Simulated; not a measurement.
# Phonon-limited resistivity of TaS2 (R-3m)

Question: is the lattice of TaS2 (R-3m) stable, and if so, what are its coupling constant and resistivity?

Calculated with an electronic-structure code; DFT PBEsol, scalar-relativistic, plane waves, PAW.

### Step 1. The starting structure

It takes space group R-3m (No. 166, trigonal). The conventional cell has a = 3.320 Å, b = 3.320 Å, c = 18.290 Å, α = 90.00°, β = 90.00°, γ = 120.00°. Ta has 6 S at 2.45 Å nearest. Nearest to S lie 3 Ta at 2.45 Å. Farther neighbours and most contacts between anions are not listed.

### Step 2. Relaxing cell and atoms

Lattice constant and positions set the bands and the force constants, so the cell is relaxed first.

Input file input.yaml:

```yaml
crystal:
  lattice:
    - [1.66, 0.9584014469, 6.0966666667]
    - [-1.66, 0.9584014469, 6.0966666667]
    - [0.0, -1.9168028937, 6.0966666667]
  atoms:
    - { symbol: Ta, position: [0.0, 0.0, 0.0] }
    - { symbol: S, position: [0.25, 0.25, 0.25] }
    - { symbol: S, position: [0.75, 0.75, 0.75] }
kpoints:
  mp_grid: { grid: [12, 12, 12] }
hamiltonian:
  xc: pbesol
scf:
  occupations: { method: gaussian, width: 0.1 }
output:
  forces: true
  stress: true
  eigenvalues: true
  write_density: true
  write_potential: true
  elf: true
  volumetric_format: npy
relax:
  adjacent_minimum: "off"
  f_tol: 0.005
  max_steps: 80
  cell: { stress_tol: 0.05 }
```

Launch:

```console
dft run input.yaml --threads 4 --pin off --max-ram 10240MiB --backend cpu --events-out ev --progress --plain --runs-dir out
```

Numbers of over 12 decimals in the logs are rounded to 6 here.

The program printed:

```text
basis.fft_grid_basis auto: the FFT boxes are laid along the combinations [[1, -1, 0], [0, 1, 0], [0, -1, 1]] of the cell's own vectors, 3.320, 6.391 and 3.320 Å long. The dense box has 24×45×24 points. Along the cell's own vectors, as sized, it would have 45×45×45, 3.52 times as many. Of the 12 symmetry operations that the crystal satisfies within crystal.symmetry.tolerance (time reversal apart; of a slab, those that [...]
Engine: dft, aarch64-unknown-linux-gnu
Pseudopotentials: kind: paw
Pseudopotential: Ta, paw, valence charge 13, recommended cutoff 420 eV (normal), Ta.paw
Pseudopotential: S, paw, valence charge 6, recommended cutoff 420 eV (normal), S.paw
Functional definition: PBEsol
  exchange = pbesol_x
  correlation = pbesol_c
Crystal: 3 atoms, lattice volume = 58.197 Å³
Basis set: ecut = 420 eV, 1161 PW (Γ), FFT grids on a1−a2, a2, −a2+a3, exchange–correlation on 48×90×48 points (8 copies of the dense FFT grid, shifted against one another)
Bands: 17, of which v1, the nominal top of the filled ones, is band 13 counted from 1 (12 counted from 0)
Symmetry: 12 space group operations
Space group: R-3m (ITA 166), of the structure as read, at distance tolerance 3.9e-5 Å
k-points: 189 of 1728
Non-local potential: Ta, projectors of the file, l = 0: 3, l = 1: 2, l = 2: 2, l = 3: 1
Non-local potential: S, projectors of the file, l = 0: 2, l = 1: 2, l = 2: 2
PAW form: soft (Blöchl's): semilocal exchange-correlation on the pseudo side does not see the compensation charge
PAW frozen core: Ta, regenerated for the run's functional, and the local potential with it (the file was generated under x = pbe(κ = 0.804, μ = 0.219515), c = pbe(β = 0.066725))
PAW frozen core: S, regenerated for the run's functional, and the local potential with it (the file was generated under x = pbe(κ = 0.804, μ = 0.219515), c = pbe(β = 0.066725))
PAW one-centre angular grid: Ta, 590 points (default); XC on 64 Gauss nodes
PAW one-centre angular grid: S, 110 points (default); XC on 64 Gauss nodes
Initial density: superposition of atomic densities (neutral atoms: chi_scale 0, normalization atom), corrected by the library's trained network
Initial wavefunctions: pseudopotential atomic-orbital guess
Functional: x = pbesol(κ = 0.804, μ = 0.123457), c = pbesol(β = 0.046)
SCF iter   1: F=—  HF=-11579.569270 eV  |F-HF|=—  |Δ(HF+E_count)|=         —  Δρ=6.38e-3  dr2=4.27e-2  ethr=1.77e-3  ⟨swp⟩=5.1  Hψ=17526  notcnv=0
preconditioner: auto → LDOS  [metal: Δε(μ)=0.004 eV  Ē_g=8.817 eV  σ=0.100 eV  W_gap=0.02  n_scr=16 (ndim 8)  ℏωp=20.1 eV  f_vac=0.019  D(μ)=1.38/eV (n_scr^D=4)  β→1.0]
SCF iter   2: F=—  HF=-11579.562527 eV  |F-HF|=—  |Δ(HF+E_count)|=   6.74e-3  Δρ=3.41e-3  dr2=7.31e-3  ethr=1.71e-4  ⟨swp⟩=2.0  Hψ=6091  notcnv=0
SCF iter   3: F=—  HF=-11579.560415 eV  |F-HF|=—  |Δ(HF+E_count)|=   2.11e-3  Δρ=5.87e-4  dr2=2.75e-4  ethr=2.92e-5  ⟨swp⟩=2.0  Hψ=4803  notcnv=0
SCF iter   4: F=—  HF=-11579.560350 eV  |F-HF|=—  |Δ(HF+E_count)|=   6.49e-5  Δρ=1.37e-4  dr2=2.63e-5  ethr=1.10e-6  ⟨swp⟩=2.0  Hψ=4789  notcnv=0
SCF iter   5: F=—  HF=-11579.560327 eV  |F-HF|=—  |Δ(HF+E_count)|=   2.36e-5  Δρ=2.51e-5  dr2=2.13e-7  ethr=1.05e-7  ⟨swp⟩=2.0  Hψ=4079  notcnv=0
SCF iter   6: F=-11579.560327 eV  HF=-11579.560327 eV  |F-HF|=5.29e-9  |Δ(HF+E_count)|=   5.76e-8  Δρ=5.51e-6  dr2=1.64e-8  ethr=4.00e-10  ⟨swp⟩=11.2  Hψ=23923  notcnv=0
SCF 1 converged in 6 iterations: F = -11579.560327 eV  dr2 = 1.64e-8
  greatest PAW one-centre occupation: 1.000 electrons in one spin orbital (limit 2), on the Ta atom at site 0 (counted from 0), in its partial waves of l = 0
relax step   1: F+E_penalty+E_count = -11579.56032680 eV  Δ(F+E_penalty+E_count) = +0.000e0 eV  max|allowed force component| = 2.251e-1 eV/Å  Δτ_max = 0.0000 Å  P = +1.336 GPa  Ω = 58.197 Å³  (6 SCF iters, dr2 threshold 1.00e-7 eV, accepted)
Crystal: 3 atoms, lattice volume = 58.214 Å³
Initial density: handed on by an earlier stage of this run
Initial wavefunctions: those handed on with the density
iter 1 solved again at ethr=2.32e-6 eV; its pass at ethr=3.10e-3 eV (dr2=5.80e-4 eV) is discarded
SCF iter   1: F=—  HF=-11579.562130 eV  |F-HF|=—  |Δ(HF+E_count)|=         —  Δρ=9.99e-4  dr2=5.73e-4  ethr=2.32e-6  ⟨swp⟩=3.0  Hψ=19452  notcnv=0
preconditioner: auto → LDOS  [metal: Δε(μ)=0.020 eV  Ē_g=8.807 eV  σ=0.100 eV  W_gap=0.11  n_scr=16 (ndim 8)  ℏωp=20.1 eV  f_vac=0.016  D(μ)=1.36/eV (n_scr^D=4)  β→1.0]
SCF iter   2: F=—  HF=-11579.561999 eV  |F-HF|=—  |Δ(HF+E_count)|=   1.31e-4  Δρ=3.48e-4  dr2=1.07e-4  ethr=2.29e-6  ⟨swp⟩=2.0  Hψ=4815  notcnv=0
SCF iter   3: F=—  HF=-11579.561943 eV  |F-HF|=—  |Δ(HF+E_count)|=   5.63e-5  Δρ=9.73e-5  dr2=1.22e-5  ethr=4.27e-7  ⟨swp⟩=2.1  Hψ=4688  notcnv=0
SCF iter   4: F=-11579.561939 eV  HF=-11579.561939 eV  |F-HF|=1.03e-7  |Δ(HF+E_count)|=   3.26e-6  Δρ=1.66e-5  dr2=2.18e-7  ethr=1.20e-9  ⟨swp⟩=9.0  Hψ=25400  notcnv=0
SCF 2 converged in 4 iterations: F = -11579.561939 eV  dr2 = 2.18e-7
relax step   2: F+E_penalty+E_count = -11579.56193931 eV  Δ(F+E_penalty+E_count) = -1.613e-3 eV  max|allowed force component| = 1.501e-1 eV/Å  Δτ_max = 0.0198 Å  P = -0.476 GPa  Ω = 58.214 Å³  energy of the carried Pulay correction = -2.600e-6 eV  (4 SCF iters, dr2 threshold 3.00e-7 eV, accepted)
Crystal: 3 atoms, lattice volume = 58.629 Å³
Basis set: ecut = 420 eV, 1179 PW (Γ), FFT grids on a1−a2, a2, −a2+a3, exchange–correlation on 48×90×48 points (8 copies of the dense FFT grid, shifted against one another)
iter 1 solved again at ethr=8.02e-6 eV; its pass at ethr=3.10e-3 eV (dr2=2.01e-3 eV) is discarded
SCF iter   1: F=—  HF=-11579.564077 eV  |F-HF|=—  |Δ(HF+E_count)|=         —  Δρ=9.95e-4  dr2=1.90e-3  ethr=8.02e-6  ⟨swp⟩=2.2  Hψ=17631  notcnv=0
preconditioner: auto → LDOS  [metal: Δε(μ)=0.013 eV  Ē_g=8.822 eV  σ=0.100 eV  W_gap=0.07  n_scr=16 (ndim 8)  ℏωp=20.0 eV  f_vac=0.020  D(μ)=1.37/eV (n_scr^D=4)  β→1.0]
SCF iter   2: F=—  HF=-11579.563860 eV  |F-HF|=—  |Δ(HF+E_count)|=   2.17e-4  Δρ=6.97e-4  dr2=6.94e-4  ethr=7.58e-6  ⟨swp⟩=2.0  Hψ=4451  notcnv=0
SCF iter   3: F=—  HF=-11579.563700 eV  |F-HF|=—  |Δ(HF+E_count)|=   1.59e-4  Δρ=1.06e-4  dr2=1.40e-5  ethr=2.78e-6  ⟨swp⟩=2.0  Hψ=4480  notcnv=0
SCF iter   4: F=—  HF=-11579.563673 eV  |F-HF|=—  |Δ(HF+E_count)|=   2.79e-5  Δρ=2.42e-5  dr2=6.99e-7  ethr=5.59e-8  ⟨swp⟩=2.0  Hψ=4727  notcnv=0
SCF iter   5: F=-11579.563673 eV  HF=-11579.563673 eV  |F-HF|=6.65e-9  |Δ(HF+E_count)|=   2.16e-8  Δρ=4.68e-6  dr2=1.46e-8  ethr=1.20e-9  ⟨swp⟩=10.1  Hψ=23214  notcnv=0
SCF 3 converged in 5 iterations: F = -11579.563673 eV  dr2 = 1.46e-8
relax step   3: F+E_penalty+E_count = -11579.56367260 eV  Δ(F+E_penalty+E_count) = -1.733e-3 eV  max|allowed force component| = 4.380e-3 eV/Å  Δτ_max = 0.0158 Å  P = -0.061 GPa  Ω = 58.629 Å³  energy of the carried Pulay correction = -6.649e-5 eV  (5 SCF iters, dr2 threshold 3.00e-7 eV, accepted)
[...]
relax step   4: F+E_penalty+E_count = -11579.56369881 eV  Δ(F+E_penalty+E_count) = -2.621e-5 eV  max|allowed force component| = 1.423e-3 eV/Å  Δτ_max = 0.0014 Å  P = +0.017 GPa  Ω = 58.646 Å³  energy of the carried Pulay correction = -6.905e-5 eV  (4 SCF iters, dr2 threshold 2.42e-8 eV, accepted)
Initial wavefunctions: pseudopotential atomic-orbital guess (no wavefunctions were taken with the density)
iter 1 solved again at ethr=2.82e-7 eV; its pass at ethr=3.10e-3 eV (dr2=7.05e-5 eV) is discarded
SCF iter   1: F=—  HF=-11579.563752 eV  |F-HF|=—  |Δ(HF+E_count)|=         —  Δρ=8.90e-5  dr2=1.12e-7  ethr=2.82e-7  ⟨swp⟩=3.0  Hψ=26055  notcnv=0
preconditioner: auto → LDOS  [metal: Δε(μ)=0.010 eV  Ē_g=8.821 eV  σ=0.100 eV  W_gap=0.06  n_scr=16 (ndim 8)  ℏωp=20.0 eV  f_vac=0.019  D(μ)=1.37/eV (n_scr^D=4)  β→1.0]
SCF iter   2: F=—  HF=-11579.563774 eV  |F-HF|=—  |Δ(HF+E_count)|=   2.13e-5  Δρ=1.89e-6  dr2=4.46e-9  ethr=4.48e-10  ⟨swp⟩=2.2  Hψ=4931  notcnv=0
SCF iter   3: F=—  HF=-11579.563774 eV  |F-HF|=—  |Δ(HF+E_count)|=  8.29e-10  Δρ=1.20e-6  dr2=1.99e-9  ethr=1.78e-11  ⟨swp⟩=2.0  Hψ=4950  notcnv=0
SCF iter   4: F=—  HF=-11579.563774 eV  |F-HF|=—  |Δ(HF+E_count)|=  3.84e-10  Δρ=4.30e-7  dr2=2.86e-10  ethr=7.96e-12  ⟨swp⟩=2.2  Hψ=4182  notcnv=0
SCF iter   5: F=-11579.563774 eV  HF=-11579.563774 eV  |F-HF|=1.46e-11  |Δ(HF+E_count)|=  4.91e-11  Δρ=1.07e-7  dr2=1.31e-11  ethr=1.00e-12  ⟨swp⟩=5.3  Hψ=16393  notcnv=0
SCF 5 converged in 5 iterations: F = -11579.563774 eV  dr2 = 1.31e-11
relax step   5: F+E_penalty+E_count = -11579.56377374 eV  Δ(F+E_penalty+E_count) = -7.493e-5 eV  max|allowed force component| = 1.413e-3 eV/Å  Δτ_max = 0.0000 Å  P = +0.018 GPa  Ω = 58.646 Å³  stress off target by 3.48e-2 GPa  SCF on the basis re-selected at this cell (its energy is not comparable with the rows above)  (5 SCF iters)
basis re-selected at this cell: Δ(F+E_penalty+E_count) = -7.493e-5 eV, ΔP = +0.002 GPa vs the last step (what re-selecting the basis moved, of the pressure what is left beyond the Pulay correction that the steps carried, after the strain that the cell walked since its last selection, with what the two solves' SCF thresholds leave and, on support functions, any second-order correction that the steps lacked; it is no m [...]
SCF converged after 5 iterations
Free energy (F): -11579.563774 eV
Harris-Foulkes:  -11579.563774 eV  (|F-HF|=1.46e-11)
Internal energy: -11579.556924 eV  (E = F + TS)
E sigma→0 (E₀):  -11579.560349 eV
Entropy (-TS):   -0.006850 eV (-2.283 meV/atom)
Fermi energy:    10.090489 eV
--- Per-component energies (eV) ---
  E_band       = -197.553315
  E_kinetic    = 580.366854
  E_local      = -1491.057782  (includes V_loc(G=0)·N_el)
  E_nonlocal   = 74.313012
  E_hartree    = 571.740233
  E_xc         = -409.846313
  E_vxc        = -379.331232  (∫ρ·V_xc dr)
  E_paw        = -9440.933308  (= ΣΔE_a)
  E_vpaw       = -125.324694  (= ΣTr[D̂ρ^β])
  E_aug_tail   = 0.000138  (compensation charges beyond the density's cutoff)
  E_ewald      = -1464.477303
  E_core_change = 0.337545  (= ΣΔE_core)
  E_smearing   = -0.006850  (= −TS)
  E_closure    = -0.000000  (closes the sum)
  Σ components = -11579.563774   (vs F -11579.563774, Δ=0.00e0)
--- Forces (eV/Å), atoms counted from 1 ---
  atom   1  Ta     0.00000000     0.00000000    -0.00000000
  atom   2  S      0.00000000    -0.00000000    -0.00141276
  atom   3  S     -0.00000000     0.00000000     0.00141276
  max |Σ_I F_I| component: 1.05e-30 eV/Å
--- Stress (GPa, compression-positive) ---
        0.010131       0.000000       0.000000
        0.000000       0.010131       0.000000
        0.000000       0.000000       0.034767
  P = ⅓ Tr σ = 0.0183 GPa (0.183 kbar)
--- Band table (eV; the first three rows and the last of 189) ---
  k-point 0: bands = [... 9 lower, 8.5346, 9.5481, 9.5481, 10.0785, 10.2508, 10.2508, 14.1385, 14.1385]
  k-point 1: bands = [... 9 lower, 8.6323, 8.6960, 9.0788, 10.0844, 10.6288, 10.7531, 13.8352, 14.0956]
  k-point 2: bands = [... 9 lower, 7.3195, 8.5304, 8.6250, 9.8790, 11.1097, 11.3980, 13.6688, 14.0638]
  k-point 188: bands = [... 9 lower, 6.5117, 9.4369, 9.4369, 10.2724, 10.2724, 10.9879, 14.2455, 14.2455]
--- Relaxed structure (4 steps of the walk, 4 accepted, 1 SCFs on fresh bases) ---
  F+E_penalty+E_count = -11579.56377374 eV   max|allowed force component| = 1.413e-3 eV/Å   (the final SCF, on the basis selected at the relaxed cell)
  cell:  # Å, volume = 58.6461 Å³
    - [1.660228, 0.958533, 6.142044]
    - [-1.660228, 0.958533, 6.142044]
    - [1.7102517762123406e-18, -1.917066, 6.142044]
  atoms:
    - { symbol: Ta, position: [0, 0, 0] }
    - { symbol: S, position: [0.249856, 0.249856, 0.249856] }
    - { symbol: S, position: [0.750144, 0.750144, 0.750144] }
```

The job ended after 13 s (4 threads of Arm Neoverse V2, shared host; peak memory 0.49 GiB).

This run has no spin polarisation although its electron count is odd.

Step by step:

| step | energy less that of the first step (eV) | largest force component (eV/Å) | pressure (GPa) | volume (Å³) |
| --- | --- | --- | --- | --- |
| 1 | 0.0000 | 0.2251 | 1.34 | 58.20 |
| 2 | -0.0016 | 0.1501 | -0.48 | 58.21 |
| 3 | -0.0033 | 0.0044 | -0.06 | 58.63 |
| 4 | -0.0034 | 0.0014 | 0.02 | 58.65 |
| 5* | -0.0034 | 0.0014 | 0.02 | 58.65 |

Relaxation steps marked * repeat the geometry before them on a plane-wave basis chosen anew for their cell, so energy and pressure can jump there.

Forces are held to the 12 operations that the run works with; a distortion that breaks them can't arise in this run.

| conventional cell, symmetrised | before | after | change |
| --- | --- | --- | --- |
| a (Å) | 3.320 | 3.320 | +0.0 % |
| b (Å) | 3.320 | 3.320 | +0.0 % |
| c (Å) | 18.290 | 18.426 | +0.7 % |
| volume (Å³/atom) | 19.40 | 19.55 | +0.8 % |

Final coordinates:

```xyz
3
Lattice="1.6602 0.9585 6.1420 -1.6602 0.9585 6.1420 0.0000 -1.9171 6.1420" Properties=species:S:1:pos:R:3 pbc="T T T"
Ta    0.0000    0.0000    0.0000
S     0.0000    0.0000    4.6039
S     0.0000    0.0000   13.8222
```

This step gave:

| Item | Value |
| --- | --- |
| pressure | 0.01834 GPa |
| volume per atom | 19.55 Å³ |
| metallic on mesh | yes |
| gap on the k-mesh | 0 eV |

Electrostatic potential energy in the ac plane of the conventional cell at fractional y = 0.000, with atoms of Ta and S within 0.2 Å of it. With pseudopotentials it is smooth inside the atoms' cores, unlike the true potential.

Values in eV, 24 rows by 14 columns, each cell a mean:
```
-28 -27 -23 -13  -1   6   9  10   8   4  -4 -17 -25 -27
  3   4   6   8   8   8   6   6   7   8   8   7   5   3
 14  14  14  13  12  10   8   8   9  11  12  13  14  14
 15  15  15  15  14  14  14  14  14  14  14  15  15  15
  5   6   9  12  13  14  15  15  14  14  13  11   8   6
-22 -25 -22  -7   6  11  13  13  13  10   3 -12 -25 -24
-22 -22 -16  -3   6   9   9   9   9   8   4  -7 -19 -22
  8   8   8   7   4   0  -4  -5  -3   1   5   7   8   8
 12  12  10   8   5   2  -1  -2  -1   3   6   9  11  12
 14  13  13  11   9   7   5   4   5   8  10  12  13  13
 14  14  14  13  12  10   9   8   9  11  12  13  14  14
 15  15  15  15  14  14  14  14  14  14  14  15  15  15
 15  15  15  14  14  14  13  13  13  14  14  14  15  15
 14  14  13  13  11   9   7   6   7  10  12  13  14  14
 13  13  12  11   9   7   5   4   5   7  10  11  13  13
 12  11  10   8   4   0  -4  -5  -3   1   5   8  10  11
  3   4   6   6   5   2  -1  -2   0   3   6   7   5   4
-23 -25 -22  -7   5   9  10  11  10   8   2 -12 -25 -24
-21 -21 -15  -2   8  12  13  14  13  11   6  -6 -19 -21
 10  11  12  13  14  14  15  15  15  14  14  13  12  11
 15  15  15  14  14  14  13  13  13  14  14  14  15  15
 13  13  13  12  11   9   7   6   7  10  11  12  13  13
 -5  -3   1   5   7   8   7   7   8   8   7   4   0  -3
-30 -29 -27 -18  -4   5   9  10   8   3  -8 -22 -28 -30
```
Columns run along a (3.3 Å; values clipped at the 3rd and 97th percentile), rows up along c (18.4 Å), edges of the conventional cell, whose origin can differ from the input's. Atoms in or near the plane, at fractional coordinates: Ta at (0.00, 0.00), S at (0.00, 0.25), S at (0.00, 0.75).

ELF in the ac plane of the conventional cell at fractional y = 0.000, with atoms of Ta and S within 0.2 Å of it. It is the smooth field of the valence electrons, not physical close to the nuclei.

Ten even steps from '_' (0.01) to '@' (0.84), each cell a mean:
```
++****==----==++==----++****
::::--==**%%%%%%%%##++--::::
__..::==**##%%%%%%##++--....
..........::------::..__....
@@@@%%**==..______::++##%%@@
==**@@@@%%++::..--##@@@@%%++
==**%%@@##++::::--**%%@@%%++
****++==::::::::::::--==++**
::::::::::--------::::::::::
__..::==**%%%%%%%%##**--..__
____..--**%%%%@@%%##++::..__
________..::::::::::..______
______..::--======--::______
____..==**%%@@@@@@%%++--..__
__..::==++########**++--....
::::::::::::::--::::::::::::
####**++--::::::::::==++**##
--++%%@@%%++--::--**@@@@##==
**%%@@@@%%++::..::**@@@@@@##
%%##**++--..______..--++####
______..::--==++==--::..____
....::==**%%%%@@%%##**==::..
--------++##%%%%%%**++------
==**##++--::--==--::--**##++
```
Columns run along a (3.3 Å), rows up along c (18.4 Å), edges of the conventional cell, whose origin can differ from the input's. Atoms in or near the plane, at fractional coordinates: Ta at (0.00, 0.00), S at (0.00, 0.25), S at (0.00, 0.75).

Valence density in the ac plane of the conventional cell at fractional y = 0.000, with atoms of Ta and S within 0.2 Å of it. It is the smooth field of the valence electrons, not physical close to the nuclei.

Values in e/Å³, 24 rows by 14 columns, each cell a mean:
```
3.5 3.3 2.4 1.2 0.5 0.3 0.3 0.3 0.3 0.3 0.6 1.5 2.8 3.4
0.4 0.3 0.3 0.3 0.4 0.4 0.5 0.5 0.5 0.4 0.3 0.3 0.3 0.4
0.1 0.1 0.1 0.1 0.2 0.3 0.3 0.3 0.3 0.3 0.2 0.1 0.1 0.1
0.0 0.0 0.0 0.0 0.1 0.1 0.1 0.1 0.1 0.1 0.1 0.0 0.0 0.0
0.5 0.4 0.3 0.2 0.1 0.1 0.0 0.0 0.0 0.1 0.1 0.2 0.3 0.4
0.7 0.9 1.0 0.8 0.4 0.2 0.1 0.1 0.1 0.3 0.5 0.9 1.0 0.8
0.8 0.9 1.0 0.8 0.5 0.3 0.2 0.2 0.2 0.4 0.6 0.9 1.0 0.9
0.4 0.4 0.3 0.3 0.3 0.4 0.5 0.5 0.5 0.4 0.3 0.3 0.4 0.4
0.1 0.1 0.2 0.2 0.3 0.4 0.5 0.6 0.5 0.4 0.3 0.2 0.1 0.1
0.1 0.1 0.1 0.2 0.3 0.5 0.6 0.6 0.6 0.4 0.3 0.2 0.1 0.1
0.0 0.0 0.1 0.1 0.2 0.3 0.4 0.4 0.3 0.3 0.2 0.1 0.1 0.0
0.0 0.0 0.0 0.0 0.0 0.1 0.1 0.1 0.1 0.1 0.0 0.0 0.0 0.0
0.0 0.0 0.0 0.0 0.1 0.1 0.1 0.1 0.1 0.1 0.1 0.0 0.0 0.0
0.0 0.1 0.1 0.1 0.2 0.4 0.4 0.5 0.4 0.3 0.2 0.1 0.1 0.1
0.1 0.1 0.1 0.2 0.3 0.5 0.6 0.6 0.5 0.4 0.3 0.2 0.1 0.1
0.1 0.2 0.2 0.2 0.3 0.4 0.5 0.6 0.5 0.4 0.3 0.2 0.2 0.2
0.6 0.5 0.5 0.4 0.4 0.4 0.4 0.4 0.4 0.3 0.4 0.4 0.5 0.5
0.6 0.9 1.1 0.9 0.5 0.3 0.2 0.2 0.2 0.4 0.6 0.9 1.0 0.8
0.9 0.9 0.9 0.6 0.4 0.2 0.1 0.1 0.1 0.2 0.4 0.7 1.0 0.9
0.3 0.2 0.2 0.1 0.1 0.0 0.0 0.0 0.0 0.1 0.1 0.1 0.2 0.3
0.0 0.0 0.0 0.1 0.1 0.1 0.1 0.1 0.1 0.1 0.1 0.1 0.0 0.0
0.1 0.1 0.1 0.2 0.2 0.3 0.4 0.4 0.4 0.3 0.2 0.2 0.1 0.1
0.8 0.7 0.5 0.4 0.4 0.4 0.4 0.5 0.4 0.4 0.4 0.4 0.5 0.7
3.7 3.9 3.1 1.5 0.6 0.3 0.2 0.2 0.3 0.3 0.8 2.0 3.5 3.9
```
Columns run along a (3.3 Å), rows up along c (18.4 Å), edges of the conventional cell, whose origin can differ from the input's. Atoms in or near the plane, at fractional coordinates: Ta at (0.00, 0.00), S at (0.00, 0.25), S at (0.00, 0.75).

The largest force is now 0.0014 eV/Å and the largest stress component 0.035 GPa.

### Step 3. Relaxing tightly for phonons

Phonons are second derivatives about the minimum, so the remaining forces must be small: the thresholds are tightened.

Input file input.yaml:

```yaml
crystal:
  lattice:
    - [1.6602276898, 0.9585329036, 6.1420441682]
    - [-1.6602276898, 0.9585329036, 6.1420441682]
    - [0.0, -1.9170658072, 6.1420441682]
  atoms:
    - { symbol: Ta, position: [0.0, 0.0, 0.0] }
    - { symbol: S, position: [0.2498564502, 0.2498564502, 0.2498564502] }
    - { symbol: S, position: [0.7501435498, 0.7501435498, 0.7501435498] }
kpoints:
  mp_grid: { grid: [9, 9, 9] }
hamiltonian:
  xc: pbesol
scf:
  occupations: { method: methfessel_paxton, width: 0.2 }
output:
  forces: true
  stress: true
  eigenvalues: true
relax:
  adjacent_minimum: "off"
  f_tol: 0.001
  max_steps: 60
  cell: { stress_tol: 0.01 }
```

The program printed:

```text
[the first part of the log is left out]
  E_paw        = -9440.914989  (= ΣΔE_a)
  E_vpaw       = -125.300987  (= ΣTr[D̂ρ^β])
  E_aug_tail   = 0.000138  (compensation charges beyond the density's cutoff)
  E_ewald      = -1465.457996
  E_core_change = 0.337545  (= ΣΔE_core)
  E_smearing   = 0.000804  (= −TS)
  E_closure    = -0.000000  (closes the sum)
  Σ components = -11579.557072   (vs F -11579.557072, Δ=0.00e0)
[...]
--- Stress (GPa, compression-positive) ---
       -0.007098       0.000000       0.000000
        0.000000      -0.007098       0.000000
        0.000000       0.000000      -0.002071
  P = ⅓ Tr σ = -0.0054 GPa (-0.054 kbar)
--- Band table (eV; the first three rows and the last of 85) ---
[...]
--- Relaxed structure (3 steps of the walk, 3 accepted, 1 SCFs on fresh bases) ---
[...]
cell:  # Å, volume = 58.6389 Å³
    - [1.660459, 0.958667, 6.139584]
    - [-1.660459, 0.958667, 6.139584]
    - [0, -1.917333, 6.139584]
  atoms:
    - { symbol: Ta, position: [0, 0, 0] }
    - { symbol: S, position: [0.249799, 0.249799, 0.249799] }
    - { symbol: S, position: [0.750201, 0.750201, 0.750201] }
```

Run time: 4.1 s. Hardware: 4 threads; peak memory 0.41 GiB.

Little changed from the start: no atom moved by 0.005 Å and no cell edge by 0.1 %.

Numbers from this step:

| Property | Result |
| --- | --- |
| pressure | -0.005422 GPa |

The largest force is now 5.3e-6 eV/Å and the largest stress component 0.0071 GPa, small enough for phonons.

(Part 1 of 5 ends here.)

[Logs are printed without paths, hosts, clocks, repeated set-up lines and the standing remarks that a program may print on its own settings, such as how far it seeks lower states.]

[Hosts, paths, dates, database ids (printed as entryN), source tags and the programs' standing remarks are cut or masked in the printed files.]
